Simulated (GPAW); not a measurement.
# BN (P6_3mc): the B K absorption edge, part 3 of 4

How does the B K edge of BN (P6_3mc) move when the bonds are compressed or stretched?

GPAW 26.7.0; X-ray absorption from dipole matrix elements to empty bands, plane-wave PAW LDA.

So far. Step 4 (Spectrum with FCH, B atom 3): The hole costs E(hole) − E(ground) = 180.96 eV, and the lowest empty level of the hole cell on the spectrum's mesh lies at 14.84 eV, which puts the zero at 195.81 eV. One term is added: -5.56 eV, since the hole is spin-paired here and a spin-polarised one costs that much less in the free atom (computed apart). The photon energy is then 190.25 eV.

The database entry behind the starting cell has ideal inner coordinates that were not refined, so it need not match the best structure at ambient conditions.

## (7) Supercell without a hole, the energy reference

Level of this step: plane-wave PAW DFT, LDA, self-consistent field (GPAW).

The cell changes for the next run, so it gets a reference energy of its own.

The cell differs from the one that the last finished run ended in (a 4.805 → 4.856 Å, b 4.805 → 4.856 Å, c 4.968 → 5.021 Å).

The input, scf.py:

```python
import numpy as np
from ase import Atoms
from ase.parallel import parprint, paropen
from gpaw import GPAW, PW, FermiDirac, Mixer, MixerDif, setup_paths
from gpaw.test import gen
setup_paths.insert(0, '.')
gen('B', name='nch1s', xcname='LDA', corehole=(1, 0, 0), write_xml=True)
from gpaw.mpi import world
world.barrier()

atoms = Atoms('N8B8',
    cell=[[-1.25519104, -2.17405466, -4.15658296],
     [1.25519104, 2.17405466, -4.15658296],
     [5.02076417, 0, 0]],
    scaled_positions=[[0.22916667, 0.89583333, 0.83333333],
     [0.72916667, 0.39583333, 0.83333333],
     [0.22916667, 0.89583333, 0.33333333],
     [0.72916667, 0.39583333, 0.33333333],
     [0.64583333, 0.97916667, 0.16666667],
     [0.14583333, 0.47916667, 0.16666667],
     [0.64583333, 0.97916667, 0.66666667],
     [0.14583333, 0.47916667, 0.66666667],
     [0.41666667, 0.08333333, 0.83333333],
     [0.91666667, 0.58333333, 0.83333333],
     [0.41666667, 0.08333333, 0.33333333],
     [0.91666667, 0.58333333, 0.33333333],
     [0.83333333, 0.16666667, 0.16666667],
     [0.33333333, 0.66666667, 0.16666667],
     [0.83333333, 0.16666667, 0.66666667],
     [0.33333333, 0.66666667, 0.66666667]],
    pbc=True)
atoms.calc = calc = GPAW(legacy_gpaw=True, mode=PW(500, force_complex_dtype=True), xc='LDA', setups={8: 'nch1s'},
    kpts={'size': (5, 5, 5), 'gamma': True}, occupations=FermiDirac(0.02),
    charge=0, mixer=Mixer(0.1, 5, 50), maxiter=150,
    convergence={'density': 0.0001, 'eigenstates': 1e-6}, txt='scf.txt')
energy = atoms.get_potential_energy() + calc.get_reference_energy()
ef = calc.get_fermi_level()
out = dict(energy=energy, fermi=ef, forces=atoms.get_forces().tolist())
parprint(f'all-electron energy {energy:.4f} eV, Fermi level {ef:.4f} eV')
ev = np.array([[calc.get_eigenvalues(k, s) for k in range(len(calc.get_ibz_k_points()))] for s in range(calc.get_number_of_spins())])
out['homo'], out['lumo'], out['counts'] = ev[ev < ef].max(), ev[ev > ef].min(), sorted(set((ev < ef).sum((0, 2)).tolist()))
out['filled'] = (ev[:, 0] < ef).sum(1).tolist()
import json
with paropen('out.json', 'w') as f:
    json.dump(out, f)
```

Run with:

```bash
$ OMP_NUM_THREADS=1 mpirun -n 4 gpaw python scf.py
```

Numbers of over 12 decimals in the logs are rounded to 6 here.

The program printed:

```text
Input parameters:
  convergence: {density: 0.0001,
                eigenstates: 1e-06}
  kpts: {gamma: True,
         size: (5, 5, 5)}
  maxiter: 150
  mixer: {backend: pulay,
          beta: 0.1,
          method: separate,
          nmaxold: 5,
          weight: 50}
  mode: {ecut: 500.0,
         force_complex_dtype: True,
         name: pw}
  occupations: {fixmagmom: False,
                name: fermi-dirac,
[...]
2s(2) :    -0.344821     1.005361
*s    :     0.655179
2p(1) :    -0.136481     0.982498
*p    :     0.863519
*d    :     0.000000
--------------------------------

Diagonalizing with gridspacing h=0.050

state   all-electron     PAW
-------------------------------
2s:      -0.344821    -0.345234
2p:      -0.136481    -0.136840
*d:                    0.041809
*f:                    0.072211
-------------------------------
all-electron energy -17218.2663 eV, Fermi level 12.2212 eV
[key lines of the parts left out:]
Converged after 12 iterations.
Dipole moment: (-0.789964, -1.368203, -9.701610) |e|*Ang
Free energy:   -150.356486
Fermi level: 12.22120
```

Run time: 43 s. Hardware: 4 MPI ranks of Arm Neoverse V2, shared host; peak memory 0.29 GiB; 2.9 min of CPU time.

Reference energy: -17218.266 eV with the cores included.

## (8) Spectrum with FCH, B atom 3

Shorter bonds are expected to push antibonding states and scattering resonances up, and longer ones down; the cell is scaled to test that.

Changed against the first core-hole run: volume scale from 1 to 0.97.

The input, xas.py:

```python
import numpy as np
from ase import Atoms
from ase.parallel import parprint, paropen
from gpaw import GPAW, PW, FermiDirac, Mixer, MixerDif, setup_paths
from gpaw.test import gen
setup_paths.insert(0, '.')
gen('B', name='fch1s', xcname='LDA', corehole=(1, 0, 1), write_xml=True)
from gpaw.mpi import world
world.barrier()

atoms = Atoms('N8B8',
    cell=[[-1.25519104, -2.17405466, -4.15658296],
     [1.25519104, 2.17405466, -4.15658296],
     [5.02076417, 0, 0]],
    scaled_positions=[[0.22916667, 0.89583333, 0.83333333],
     [0.72916667, 0.39583333, 0.83333333],
     [0.22916667, 0.89583333, 0.33333333],
     [0.72916667, 0.39583333, 0.33333333],
     [0.64583333, 0.97916667, 0.16666667],
     [0.14583333, 0.47916667, 0.16666667],
     [0.64583333, 0.97916667, 0.66666667],
     [0.14583333, 0.47916667, 0.66666667],
     [0.41666667, 0.08333333, 0.83333333],
     [0.91666667, 0.58333333, 0.83333333],
     [0.41666667, 0.08333333, 0.33333333],
     [0.91666667, 0.58333333, 0.33333333],
     [0.83333333, 0.16666667, 0.16666667],
     [0.33333333, 0.66666667, 0.16666667],
     [0.83333333, 0.16666667, 0.66666667],
     [0.33333333, 0.66666667, 0.66666667]],
    pbc=True)
atoms.calc = calc = GPAW(legacy_gpaw=True, mode=PW(500, force_complex_dtype=True), xc='LDA', setups={8: 'fch1s'},
    kpts={'size': (5, 5, 5), 'gamma': True}, occupations=FermiDirac(0.02),
    charge=0, mixer=Mixer(0.1, 5, 50), maxiter=150,
    convergence={'density': 0.0001, 'eigenstates': 1e-6}, txt='scf.txt')
energy = atoms.get_potential_energy() + calc.get_reference_energy()
ef = calc.get_fermi_level()
out = dict(energy=energy, fermi=ef, forces=atoms.get_forces().tolist())
parprint(f'all-electron energy {energy:.4f} eV, Fermi level {ef:.4f} eV')
ev = np.array([[calc.get_eigenvalues(k, s) for k in range(len(calc.get_ibz_k_points()))] for s in range(calc.get_number_of_spins())])
out['homo'], out['lumo'], out['counts'] = ev[ev < ef].max(), ev[ev > ef].min(), sorted(set((ev < ef).sum((0, 2)).tolist()))
out['filled'] = (ev[:, 0] < ef).sum(1).tolist()

from ase.units import Ha
from gpaw.xas import dipole_matrix_elements
nb = int(calc.get_number_of_electrons() / 2) + 57
top, nb = nb, nb + 8 + nb // 12
nscf = calc.fixed_density(kpts={'size': (6, 6, 6), 'gamma': True}, nbands=nb,
    convergence={'bands': top, 'eigenstates': 5e-3}, maxiter=60, txt='nscf.txt')
cell = atoms.cell.array
ops = [cell.T @ U.T @ np.linalg.inv(cell.T) for U in nscf.wfs.kd.symmetry.op_scc]
filled = [32]  # bands filled in the ground state, by spin
E = np.arange(-6, 34, 0.1)
fwhm = np.interp(E, [4, 25], [0.9, 3.5])
Y, X, zero, highest = 0, 0, 1e9, 1e9
for spin in range(nscf.get_number_of_spins()):
    wfs = nscf.wfs
    mine = wfs.bd.get_slice()  # this rank's bands
    A = dipole_matrix_elements(wfs.setups[8])
    eps = np.zeros((wfs.kd.nibzkpts, nb))
    d = np.zeros((3, A.shape[1], wfs.kd.nibzkpts, nb), complex)
    for kpt in wfs.kpt_u:
        if kpt.s == spin and 8 in kpt.P_ani:
            eps[kpt.k, mine] = kpt.eps_n * Ha
            d[:, :, kpt.k, mine] = (kpt.weight * wfs.nspins / 2) ** 0.5 * np.inner(A, kpt.P_ani[8])
    world.sum(eps)
    world.sum(d)
    T = np.einsum('amkn,bmkn->abkn', d, d.conj()).real
    T = sum(np.einsum('ai,ijkn,bj->abkn', R, T, R) for R in ops) / len(ops)
    empty = np.ones_like(eps, bool) & (np.arange(nb) >= filled[spin])
    zero, highest = min(zero, eps[empty].min()), min(highest, eps[:, top - 1].min())
    lines = [(eps, T, empty)] if spin == 0 else lines + [(eps, T, empty)]
for eps, T, empty in lines:
    f = np.einsum('aakn->akn', T).reshape(3, -1)
    x = eps.ravel() - zero
    w = np.interp(x, E, fwhm) / 2.35482
    g = np.exp(-0.5 * ((E[:, None] - x) / w) ** 2) / (w * (2 * np.pi) ** 0.5)
    Y = Y + (f * empty.ravel()) @ g.T
    X = X + (f * ~empty.ravel()) @ g.T
out.update(E=E.round(2).tolist(), xas=Y.tolist(), xes=X.tolist(), zero=zero, valid=highest - zero, nk=len(eps), nb=nb)
for i in range(0, len(E), 10):
    parprint(f'{E[i]:7.2f}', *(f'{v:10.3e}' for v in Y[:, i]))
import json
with paropen('out.json', 'w') as f:
    json.dump(out, f)
```

Run with:

```bash
$ OMP_NUM_THREADS=1 mpirun -n 4 gpaw python xas.py
```

The program printed:

```text
Input parameters:
  convergence: {density: 0.0001,
                eigenstates: 1e-06}
  kpts: {gamma: True,
         size: (5, 5, 5)}
  maxiter: 150
  mixer: {backend: pulay,
          beta: 0.1,
          method: separate,
          nmaxold: 5,
          weight: 50}
  mode: {ecut: 500.0,
         force_complex_dtype: True,
         name: pw}
  occupations: {fixmagmom: False,
                name: fermi-dirac,
[...]
*p    :     0.346334
*d    :     0.000000
--------------------------------

Diagonalizing with gridspacing h=0.050

state   all-electron     PAW
-------------------------------
2s:      -0.864526    -0.865247
2p:      -0.653666    -0.654690
*d:                   -0.075592
*f:                   -0.015154
-------------------------------
all-electron energy -17037.8641 eV, Fermi level 11.6469 eV
[...]
32.00  6.541e-05  6.475e-05  6.119e-05
  33.00  7.828e-05  7.720e-05  6.972e-05
[key lines of the parts left out:]
Converged after 15 iterations.
Dipole moment: (-0.694799, -1.674085, -9.018040) |e|*Ang
Free energy:   -174.808153
Fermi level: 11.64689
```

Wall time 2.4 min (4 MPI ranks); peak memory 0.52 GiB; 9.8 min of CPU time.

| E (eV) | first run | this run |
| --- | --- | --- |
| -2.0 | 0.00 | 0.00 |
| -1.0 | 0.00 | 0.00 |
| 0.0 | 0.34 | 0.20 |
| 1.0 | 2.88 | 2.53 |
| 2.0 | 3.53 | 3.34 |
| 3.0 | 2.20 | 2.38 |
| 4.0 | 1.69 | 1.95 |
| 5.0 | 0.90 | 0.92 |
| 6.0 | 0.96 | 1.00 |
| 7.0 | 0.82 | 0.89 |
| 8.0 | 0.59 | 0.67 |
| 9.0 | 0.55 | 0.54 |
| 10.0 | 0.57 | 0.57 |
| 11.0 | 0.50 | 0.55 |
| 12.0 | 0.33 | 0.42 |
| 13.0 | 0.26 | 0.29 |
| 14.0 | 0.40 | 0.34 |
| 15.0 | 0.56 | 0.51 |
| 16.0 | 0.59 | 0.59 |
| 17.0 | 0.59 | 0.58 |
| 18.0 | 0.69 | 0.64 |
| 19.0 | 0.75 | 0.74 |
| 20.0 | 0.65 | 0.72 |
| 21.0 | 0.52 | 0.60 |
| 22.0 | 0.42 | 0.48 |

Against the first run the r.m.s. difference is 11 %. The highest intensity below 16 eV goes from 2.1 eV (3.54) to 2.2 eV (3.44).

The photon energy of the zero moves by -0.11 eV.

## (9) Reference energy of the supercell

The cell changes for the next run, so it gets a reference energy of its own.

The cell differs from the one that the last finished run ended in (a 4.856 → 4.954 Å, b 4.856 → 4.954 Å, c 5.021 → 5.122 Å).

Changes to scf.py since step 7:

```diff
@@ -11,5 +11,5 @@
 atoms = Atoms('N8B8',
-    cell=[[-1.25519104, -2.17405466, -4.15658296],
-     [1.25519104, 2.17405466, -4.15658296],
-     [5.02076417, 0, 0]],
+    cell=[[-1.28055527, -2.21798679, -4.24057696],
+     [1.28055527, 2.21798679, -4.24057696],
+     [5.12222109, 0, 0]],
     scaled_positions=[[0.22916667, 0.89583333, 0.83333333],
```

Run with:

```bash
$ OMP_NUM_THREADS=1 mpirun -n 4 gpaw python scf.py
```

The program printed:

```text
Input parameters:
  convergence: {density: 0.0001,
                eigenstates: 1e-06}
  kpts: {gamma: True,
         size: (5, 5, 5)}
  maxiter: 150
  mixer: {backend: pulay,
          beta: 0.1,
          method: separate,
          nmaxold: 5,
          weight: 50}
  mode: {ecut: 500.0,
         force_complex_dtype: True,
         name: pw}
  occupations: {fixmagmom: False,
                name: fermi-dirac,
[...]
2s(2) :    -0.344821     1.005361
*s    :     0.655179
2p(1) :    -0.136481     0.982498
*p    :     0.863519
*d    :     0.000000
--------------------------------

Diagonalizing with gridspacing h=0.050

state   all-electron     PAW
-------------------------------
2s:      -0.344821    -0.345234
2p:      -0.136481    -0.136840
*d:                    0.041809
*f:                    0.072211
-------------------------------
all-electron energy -17218.0778 eV, Fermi level 11.3847 eV
[key lines of the parts left out:]
Converged after 14 iterations.
Dipole moment: (-0.829388, -1.436570, -10.030538) |e|*Ang
Free energy:   -150.168017
Fermi level: 11.38471
```

It took 55 s on 4 MPI ranks; peak memory 0.29 GiB.

Reference energy: -17218.078 eV with the cores included.

## (10) Spectrum with FCH, B atom 3

Shorter bonds are expected to push antibonding states and scattering resonances up, and longer ones down; the cell is scaled to test that.

Changed against the first core-hole run: volume scale from 1 to 1.03.

Changes to xas.py since step 8:

```diff
@@ -11,5 +11,5 @@
 atoms = Atoms('N8B8',
-    cell=[[-1.25519104, -2.17405466, -4.15658296],
-     [1.25519104, 2.17405466, -4.15658296],
-     [5.02076417, 0, 0]],
+    cell=[[-1.28055527, -2.21798679, -4.24057696],
+     [1.28055527, 2.21798679, -4.24057696],
+     [5.12222109, 0, 0]],
     scaled_positions=[[0.22916667, 0.89583333, 0.83333333],
@@ -45,3 +45,3 @@
 from gpaw.xas import dipole_matrix_elements
-nb = int(calc.get_number_of_electrons() / 2) + 57
+nb = int(calc.get_number_of_electrons() / 2) + 60
 top, nb = nb, nb + 8 + nb // 12
```

Run with:

```bash
$ OMP_NUM_THREADS=1 mpirun -n 4 gpaw python xas.py
```

The program printed:

```text
Input parameters:
  convergence: {density: 0.0001,
                eigenstates: 1e-06}
  kpts: {gamma: True,
         size: (5, 5, 5)}
  maxiter: 150
  mixer: {backend: pulay,
          beta: 0.1,
          method: separate,
          nmaxold: 5,
          weight: 50}
  mode: {ecut: 500.0,
         force_complex_dtype: True,
         name: pw}
  occupations: {fixmagmom: False,
                name: fermi-dirac,
[...]
*p    :     0.346334
*d    :     0.000000
--------------------------------

Diagonalizing with gridspacing h=0.050

state   all-electron     PAW
-------------------------------
2s:      -0.864526    -0.865247
2p:      -0.653666    -0.654690
*d:                   -0.075592
*f:                   -0.015154
-------------------------------
all-electron energy -17036.5784 eV, Fermi level 10.6363 eV
[...]
32.00  1.019e-04  9.916e-05  9.115e-05
  33.00  1.199e-04  1.163e-04  1.082e-04
[key lines of the parts left out:]
Converged after 15 iterations.
Dipole moment: (-0.756120, -1.739004, -9.360887) |e|*Ang
Free energy:   -173.522523
Fermi level: 10.63631
```

Wall time 2.6 min (4 MPI ranks); peak memory 0.53 GiB.

| E (eV) | first run | this run |
| --- | --- | --- |
| -2.0 | 0.00 | 0.00 |
| -1.0 | 0.00 | 0.00 |
| 0.0 | 0.34 | 0.59 |
| 1.0 | 2.88 | 3.08 |
| 2.0 | 3.53 | 3.64 |
| 3.0 | 2.20 | 2.10 |
| 4.0 | 1.69 | 1.45 |
| 5.0 | 0.90 | 0.93 |
| 6.0 | 0.96 | 0.91 |
| 7.0 | 0.82 | 0.74 |
| 8.0 | 0.59 | 0.56 |
| 9.0 | 0.55 | 0.57 |
| 10.0 | 0.57 | 0.56 |
| 11.0 | 0.50 | 0.41 |
| 12.0 | 0.33 | 0.25 |
| 13.0 | 0.26 | 0.27 |
| 14.0 | 0.40 | 0.47 |
| 15.0 | 0.56 | 0.60 |
| 16.0 | 0.59 | 0.59 |
| 17.0 | 0.59 | 0.63 |
| 18.0 | 0.69 | 0.73 |
| 19.0 | 0.75 | 0.72 |
| 20.0 | 0.65 | 0.57 |
| 21.0 | 0.52 | 0.45 |
| 22.0 | 0.42 | 0.38 |

Against the first run the r.m.s. difference is 10 %. The highest intensity below 16 eV goes from 2.1 eV (3.54) to 1.9 eV (3.66).

The photon energy of the zero moves by +0.10 eV.

## (11) Supercell without a hole, the energy reference

The cell changes for the next run, so it gets a reference energy of its own.

The cell differs from the one that the last finished run ended in (a 4.954 → 5.002 Å, b 4.954 → 5.002 Å, c 5.122 → 5.171 Å).

Changes to scf.py since step 9:

```diff
@@ -11,5 +11,5 @@
 atoms = Atoms('N8B8',
-    cell=[[-1.28055527, -2.21798679, -4.24057696],
-     [1.28055527, 2.21798679, -4.24057696],
-     [5.12222109, 0, 0]],
+    cell=[[-1.29286906, -2.2393149, -4.28135424],
+     [1.29286906, 2.2393149, -4.28135424],
+     [5.17147624, 0, 0]],
     scaled_positions=[[0.22916667, 0.89583333, 0.83333333],
```

Run with:

```bash
$ OMP_NUM_THREADS=1 mpirun -n 4 gpaw python scf.py
```

The program printed:

```text
Input parameters:
  convergence: {density: 0.0001,
                eigenstates: 1e-06}
  kpts: {gamma: True,
         size: (5, 5, 5)}
  maxiter: 150
  mixer: {backend: pulay,
          beta: 0.1,
          method: separate,
          nmaxold: 5,
          weight: 50}
  mode: {ecut: 500.0,
         force_complex_dtype: True,
         name: pw}
  occupations: {fixmagmom: False,
                name: fermi-dirac,
[...]
2s(2) :    -0.344821     1.005361
*s    :     0.655179
2p(1) :    -0.136481     0.982498
*p    :     0.863519
*d    :     0.000000
--------------------------------

Diagonalizing with gridspacing h=0.050

state   all-electron     PAW
-------------------------------
2s:      -0.344821    -0.345234
2p:      -0.136481    -0.136840
*d:                    0.041809
*f:                    0.072211
-------------------------------
all-electron energy -17217.7233 eV, Fermi level 10.9872 eV
[key lines of the parts left out:]
Converged after 13 iterations.
Dipole moment: (-0.848059, -1.468879, -10.189893) |e|*Ang
Free energy:   -149.813472
Fermi level: 10.98719
```

Wall time 51 s (4 MPI ranks); peak memory 0.29 GiB.

Reference energy: -17217.723 eV with the cores included.

[end of part 3 of 4]

[Banner, clock and machine lines of the logs are left out without a mark of their own.]

[Logs are printed without paths, hosts, clocks, repeated set-up lines and the standing remarks that a program may print on its own settings, such as how far it seeks lower states.]

[Hosts, paths, dates, database ids (printed as entryN), source tags and the programs' standing remarks are cut or masked in the printed files.]

[Lists of maxima count a maximum above −3 eV only where it reaches 4 % of the highest in the window and stands out from its surroundings by 2 % of it (1.5 % where it reaches 55 %); shoulders and weaker maxima are passed over, and of the rest the first, up to two pre-edge ones and the few strongest are named.]
